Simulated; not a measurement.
Entries from a set of simulations; values are calculated unless marked as measured.

```cif
data_zrcl
_symmetry_space_group_name_H-M 'P 1'
_symmetry_Int_Tables_number 1
_cell_length_a 3.3513
_cell_length_b 3.3513
_cell_length_c 21.1200
_cell_angle_alpha 90.000
_cell_angle_beta 90.000
_cell_angle_gamma 120.000
_cell_volume 205.43
loop_
_atom_site_label
_atom_site_type_symbol
_atom_site_fract_x
_atom_site_fract_y
_atom_site_fract_z
_atom_site_occupancy
Zr1 Zr 0.00000 0.00000 0.55957 1
Zr2 Zr 0.33333 0.66667 0.44043 1
Cl3 Cl 0.00000 0.00000 0.35522 1
Cl4 Cl 0.33333 0.66667 0.64478 1
_calc_subject 'ZrCl (model structure) sheet: optical absorption'
_calc_method 'DFT, PBE, plane-wave PAW, default files, scalar-relativistic, independent-particle optical response without local fields (and 2 further levels or steps)'
_calc_program 'unnamed code'
_calc_settings_of_one_run 'response mesh 21×21×1, line width 0.1 eV, carrier damping 0.03 eV, cutoff 420 eV, Fermi-Dirac occupations, smearing width 0.05 eV, geometry relaxed'
_calc_cost '3 runs, 37 s in all on 4 threads of AMD EPYC 9R14 (Zen 4), shared host (the runs of this entry)'
_calc_notes 'Values taken over the cell’s volume include its vacuum. The program’s warnings: optics band completion and optics on partly filled bands. The Fermi-Dirac width of 0.05 eV acts as an electron temperature of 580 K in the carriers’ term. The carriers’ damping of 0.03 eV is typed, not computed; it shapes the response at the lowest energies. The run has no spin polarisation; magnetic order or correlation, untested here, could change the spectrum.'
_calc_gap_on_the_path '0 eV'
_calc_strongest_absorbance_peak '7.97 eV'
_calc_peak_absorbance '17.3 %'
```

[Logs are printed without paths, hosts, clocks, repeated set-up lines and the standing remarks that a program may print on its own settings, such as how far it seeks lower states.]

[Hosts, paths, dates, database ids (printed as entryN), source tags and the programs' standing remarks are cut or masked in the printed files.]
